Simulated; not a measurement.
# PbS (Galena, Fm-3m) under uniaxial strain along [110], part 3 of 3

Wanted: the shifts of the zone-centre modes of PbS (Galena, Fm-3m) with strain.

DFT PBE, scalar-relativistic, plane waves, PAW; PAW set soft_1.

So far, highest optical mode at the zone centre (no LO-TO term) (cm⁻¹): step 4 (modes at rest) 43.1; step 6 (strain 4 %) 44.7.

The database entry behind the starting cell differs from later determinations by our own check (about 0.1 % short), so it need not match the best structure at ambient conditions.

## Step 7: Relaxation of a member: uniaxial strain of -4 % along [110] (continued)

The steps of the relaxation:

```csv
step,energy less that of the first step (eV),largest force component (eV/Å),pressure (GPa),volume (Å³)
1,0.0000,0.0000,1.22,53.04
2,-0.0004,0.0000,0.71,53.49
3,-0.0005,0.0000,0.84,53.37
4,-0.0005,0.0000,0.85,53.36
5*,-0.0006,0.0000,0.85,53.36
```

Relaxation steps marked * repeat the geometry before them on a plane-wave basis chosen anew for their cell, so energy and pressure can jump there.

The run keeps the 8 symmetry operations that it works with, so distortions that break them were not tested.

```csv
"conventional cell, symmetrised",before,after,change
a (Å),4.079,4.079,-0.0 %
b (Å),4.321,4.347,+0.6 %
c (Å),6.018,6.019,+0.0 %
volume (Å³/atom),26.52,26.68,+0.6 %
```

Final coordinates:

```xyz
2
Lattice="-0.0945 2.9789 3.0097 2.9789 -0.0945 3.0097 2.8844 2.8844 0.0000" Properties=species:S:1:pos:R:3 pbc="T T T"
S     2.8844    2.8844    3.0097
Pb    0.0000    0.0000    0.0000
```

This step gave:

```yaml
pressure: 0.8500 GPa
volume_per_atom: 26.68 Å³
gap_on_the_k_mesh: 0.1396 eV
```

The forces vanish by symmetry.

The cell grew by 0.6 % in volume.

## Step 8: Modes of this member: uniaxial strain of -4 % along [110]

The zone-centre modes follow for uniaxial strain of -4 % along [110].

The input, input.yaml:

```yaml
crystal:
  lattice:
    - [-0.0945293395, 2.9789150597, 3.0096504907]
    - [2.9789150597, -0.0945293395, 3.0096504907]
    - [2.8843857202, 2.8843857202, 0.0]
  atoms:
    - { symbol: S, position: [0.5, 0.5, 0.5] }
    - { symbol: Pb, position: [0.0, 0.0, 0.0] }
kpoints:
  mp_grid: { grid: [16, 16, 16] }
hamiltonian:
  xc: pbe
  pseudopotentials: { kind: paw, paw: { folder: soft_1 } }
scf:
  occupations: { method: gaussian, width: 0.02 }
output:
  eigenvalues: true
phonons:
  method: dfpt
```

Command:

```console
dft run input.yaml --threads 4 --pin off --max-ram 10240MiB --backend cpu --events-out ev --progress --plain --runs-dir out
```

Numbers of over 12 decimals in the logs are rounded to 6 here.

Output:

```text
[...]
Crystal: 2 atoms, lattice volume = 53.361 Å³
Basis set: ecut = 420 eV, 1027 PW (Γ), exchange–correlation on 60×60×60 points (8 copies of the dense FFT grid, shifted against one another)
Bands: 14, of which v1, the nominal top of the filled ones, is band 10 counted from 1 (9 counted from 0)
Symmetry: 8 space group operations
k-points: 1098 of 4096 (irreducible under 4 space group operations)
[...]
k-point 1: bands = [... 6 lower, 2.0078, 5.9181, 6.2287, 6.4180, 12.9143, 13.0823, 13.2243, 14.7161]
  k-point 2: bands = [... 6 lower, 1.7319, 5.9581, 6.2710, 6.5747, 12.1605, 12.5016, 12.6458, 14.9714]
  k-point 1097: bands = [... 6 lower, 1.0473, 3.2255, 4.6489, 5.2480, 12.2420, 13.6197, 13.8492, 13.8932]
[...]
ASR residual: 6.647e-5 → 0.000e0 eV/Å²; symmetrization residual: 6.119e-6 eV/Å²
  ASR residual per site (eV/Å²): 6.14e-6 6.65e-5
  Γ frequencies (cm⁻¹): 0.00 0.00 0.00 29.68 37.76 80.06
[...]
[key lines of the parts left out:]
SCF converged after 9 iterations
Free energy (F): -12811.973041 eV
Fermi energy:    8.375250 eV
```

Run time: 2.7 min. Hardware: 4 threads of Intel Xeon at 2.50GHz (Skylake/Cascade Lake), shared host; peak memory 2.2 GiB.

Numbers from this step:

| Quantity | Value |
| --- | --- |
| sum-rule residual before enforcement | 6.65e-5 eV/Å² |
| highest optical mode at the zone centre (no LO-TO term) | 80.06 cm⁻¹ |
| lowest optical zone-centre mode | 29.68 cm⁻¹ |

Without the LO-TO term. Patterns of degenerate modes are one choice out of their space. The modes at Γ (shares of kinetic energy by element, %):

```csv
mode,frequency (cm⁻¹),symmetry,S %,Pb %
1,0.0,acoustic,13,87
2,0.0,acoustic,13,87
3,0.0,acoustic,13,87
4,29.7,B2u,87,13
5,37.8,B1u,87,13
6,80.1,B3u,87,13
```

Displacements in mode 4 (29.7 cm⁻¹), the largest set to 1:
```
S1   1.00 -1.00  0.00
Pb2 -0.15  0.15  0.00
```

Displacements in mode 5 (37.8 cm⁻¹), the largest set to 1:
```
S1   0.00  0.00  1.00
Pb2  0.00  0.00 -0.15
```

Without the LO-TO term the lowest optical mode is real, 29.7 cm⁻¹, and the highest lies at 80.1 cm⁻¹.

## Step 9: The series together

The members are set side by side, also those not shown above.

Stress is positive in compression; energies are extrapolated to zero smearing, and E0 is that at rest; imaginary frequencies occur in the series; the edges not held and the atoms are relaxed in each cell. State of the crystal along the series:

```csv
strain (%),stress along the axis (GPa),free strain along [-110] (%),free strain along [001] (%),E - E0 (meV/atom),gap on mesh (eV)
-4,2.55,2.292,0.1691,8.697,0.1396
-3,1.9,1.7,0.1415,4.851,0.2376
-2,1.258,1.12,0.1039,2.138,0.3306
-1,0.6249,0.5525,0.05659,0.5299,0.4183
0,-8.43e-4,0,0,0,0.5005
1,-0.617,-0.5403,-0.06651,0.5219,0.4455
2,-1.225,-1.065,-0.1419,2.067,0.3888
3,-1.823,-1.578,-0.2225,4.607,0.3309
4,-2.411,-2.072,-0.3133,8.116,0.2725
```

Without the LO-TO term; optical modes are counted from below at rest and tracked from member to member by their patterns, and modes that stay within 0.3 cm⁻¹ of each other stand once; labels, where given, are those at rest; imaginary frequencies occur in the series; the edges not held and the atoms are relaxed in each cell. Optical modes along the series:

```csv
strain (%),"optical mode 1 T1u, moving along [110] (cm⁻¹)","optical mode 2 T1u, moving along [001] (cm⁻¹)","optical mode 3 T1u, moving along [-110] (cm⁻¹)"
-4,80.06,37.76,29.68
-3,73.36,39.52,35.08
-2,65.39,40.97,38.84
-1,55.67,42.15,41.44
0,43.09,43.09,43.09
1,23.69,43.84,44
2,-27.99,44.37,44.17
3,-46.54,44.62,43.73
4,-59.85,44.72,42.58
```

Value and slope at zero strain of a cubic (a lower polynomial where under five rows exist) through the rows within 2 % of rest. Slopes at rest:

```csv
mode,frequency (cm⁻¹),shift per percent of strain (cm⁻¹),shift per GPa of compressive stress (cm⁻¹)
"optical mode 2 T1u, moving along [001]",43.1,0.84,-1.36
"optical mode 3 T1u, moving along [-110]",43.1,1.26,-2.03
```

## Step 10: Outcome

```yaml
members: 9
highest_optical_mode_at_the_zone_centre_no_lo_to_term_at_rest: 43.09 cm⁻¹
young_s_modulus_along_110: 62.1 GPa
optical_mode_2_t1u_moving_along_001_shift_per_percent: 0.84 cm⁻¹
optical_mode_3_t1u_moving_along_minus_110_shift_per_percent: 1.26 cm⁻¹
```

**Reading.** The stress changes by 0.62 GPa for each percent, a Young’s modulus of 62 GPa along [110]. For each percent the free edges respond with -0.55 % along [-110] and -0.06 % along [001]. The strain lowers the symmetry: the level at 43.1 cm⁻¹ splits, into 80.1, 37.8 and 29.7 cm⁻¹ at -4 %. Within 2 % of rest optical mode 2 T1u, moving along [001] and optical mode 3 T1u, moving along [-110] bend away from a straight line, so a single slope holds only near rest. A mode is imaginary at strain (%) 2, 3 and 4, where this structure is not a minimum. The gap on the mesh falls to 0.14 eV within the series. These are harmonic frequencies at zero temperature: anharmonic shifts, linewidths and thermal expansion are left out. Spin-orbit coupling is left out, which can matter for the heavy elements here. Only the zone centre was solved, so an instability at another wavevector cannot show here.

[Logs are printed without paths, hosts, clocks, repeated set-up lines and the standing remarks that a program may print on its own settings, such as how far it seeks lower states.]

[Hosts, paths, dates, database ids (printed as entryN), source tags and the programs' standing remarks are cut or masked in the printed files.]
